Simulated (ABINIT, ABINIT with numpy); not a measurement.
**BN (scaled on purpose to 1.04 of the tabulated volume): electron–phonon self-energy of the band edges in ABINIT**

Aim: the zero-point and thermal shift of the gap of BN (scaled on purpose to 1.04 of the tabulated volume) in non-adiabatic Allen–Heine–Cardona theory.

Program: ABINIT 10.8.3. Level of theory: DFT LDA, scalar-relativistic, plane waves, PseudoDojo norm-conserving pseudopotentials. Results are calculated unless marked as measured.

**1. The starting structure**

It takes space group F-43m (No. 216, cubic). Conventional cell: a = 3.674 Å, b = 3.674 Å, c = 3.674 Å, α = 90.00°, β = 90.00°, γ = 90.00°. B has 4 N at 1.59 Å nearest. Nearest to N lie 4 B at 1.59 Å. Farther neighbours and most contacts between anions are not listed.

**2. Ground state**

The ground state, with its potential written out for the Sternheimer part of the self-energy.

File gs.abi:

```
# ground state
tolvrs 1.0d-16
prtden 1
prtwf 1

# basis, mesh and filling
ecut 42.0
ngkpt 8 8 8
nshiftk 1
shiftk 0.0 0.0 0.0
istwfk *1
occopt 1
nband 4
nstep 100
diemac 9.0
prtebands 0
prtgsr 0

# cell and atoms
acell 3*1.0 Angstrom
rprim 
    -1.836859012 0.0 1.836859012
    0.0 1.836859012 1.836859012
    -1.836859012 1.836859012 0.0
ntypat 2
znucl 5 7
natom 2
typat 1 2
xred 
    0.0 0.0 0.0
    0.75 0.75 0.75
pp_dirpath "./pseudo"
pseudos "B.upf, N.upf"

prtpot 1
```

Launch:

```console
$ OMP_NUM_THREADS=1 mpirun -n 5 abinit gs.abi > gs.log
```

Then come: linear response on the coarse mesh; bands for the sum, k-mesh 4×4×4; self-energy, k-mesh 4×4×4, fine mesh 4×4×4; the electron–phonon self-energy, k-mesh 8×8×8, fine mesh 8×8×8; the electron–phonon self-energy, k-mesh 16×16×16, fine mesh 16×16×16; bands for the sum, k-mesh 24×24×24; the electron–phonon self-energy, k-mesh 24×24×24, fine mesh 24×24×24; self-energy on 24×24×24, no Fröhlich term, k-mesh 24×24×24, fine mesh 24×24×24; convergence with the mesh.

Q: Predict the zero-point shift of the gap, 24×24×24 wavevectors.

Zero-point motion shifts the gap of BN (scaled on purpose to 1.04 of the tabulated volume) by -409 meV on the densest mesh, 9 % of the Kohn–Sham gap, and heating to 300 K adds -11 meV. The cell is of space group F-43m, at a pressure of -27 GPa at this level. On the densest mesh the valence top moves by +200 meV and the conduction bottom by -209 meV at 0 K.

| Item | Value |
| --- | --- |
| Kohn–Sham gap | 4.35 eV |
| zero-point shift of the gap, 4×4×4 wavevectors | -629 meV on the mass shell, -392 meV linearised |
| zero-point shift of the gap, 8×8×8 wavevectors | -453 meV on the mass shell, -390 meV linearised |
| zero-point shift of the gap, 16×16×16 wavevectors | -413 meV on the mass shell, -353 meV linearised |
| zero-point shift of the gap, 24×24×24 wavevectors | -409 meV on the mass shell, -337 meV linearised |
| shift at 300 K, densest mesh | -420 meV |

The last refinement of the mesh changed the shift by +4 meV, which is small against the shift. The Fröhlich pole makes the plain sum converge as a + b/N at large N. The last two meshes, N = 16 and 24, extrapolate to a = -397 meV, against -409 meV with the analytic term on the densest mesh; coarser meshes do not yet follow the law. Without the analytic Fröhlich term at the zone centre the densest mesh gives -359 meV against -409 meV with it. The difference is the size of the analytic term on this mesh. Thermal expansion and anharmonic terms are left out, and cutoffs and meshes are modest. On the mass shell means the self-energy taken at the Kohn–Sham level; linearised means that value times the weight Z.

Measured cost of this study's runs, whether or not they are used above (ABINIT, LDA, BN, 2 atoms, cutoff 42 Ha), all on 5 MPI ranks of Intel Xeon at 2.80GHz (Skylake/Cascade Lake), shared host:

| run | k-mesh | q-mesh | dense mesh | runs | wall time |
| --- | --- | --- | --- | --- | --- |
| single point | 8×8×8 | – | – | 1 | 4.2 s |
| phonons and first-order potentials by linear response | 8×8×8 | 4×4×4 | – | 1 | 11 min |
| bands on a mesh | – | – | – | 2 | 3.8 to 48 s each |
| electron-phonon self-energy | 4×4×4 | 4×4×4 | 4×4×4 | 1 | 4.5 s |
| electron-phonon self-energy | 8×8×8 | 4×4×4 | 8×8×8 | 1 | 7.8 s |
| electron-phonon self-energy | 16×16×16 | 4×4×4 | 16×16×16 | 1 | 19 s |
| electron-phonon self-energy | 24×24×24 | 4×4×4 | 24×24×24 | 2 | 47 to 54 s each |

Each time is that of one step. Some steps read the files of earlier runs, which need not all be listed here.

[Launcher and loader lines and one remark on files are left out of these logs.]

[Logs are printed without paths, hosts, clocks, repeated set-up lines and the standing remarks that a program may print on its own settings, such as how far it seeks lower states.]

[Hosts, paths, dates, database ids (printed as entryN), source tags and the programs' standing remarks are cut or masked in the printed files.]
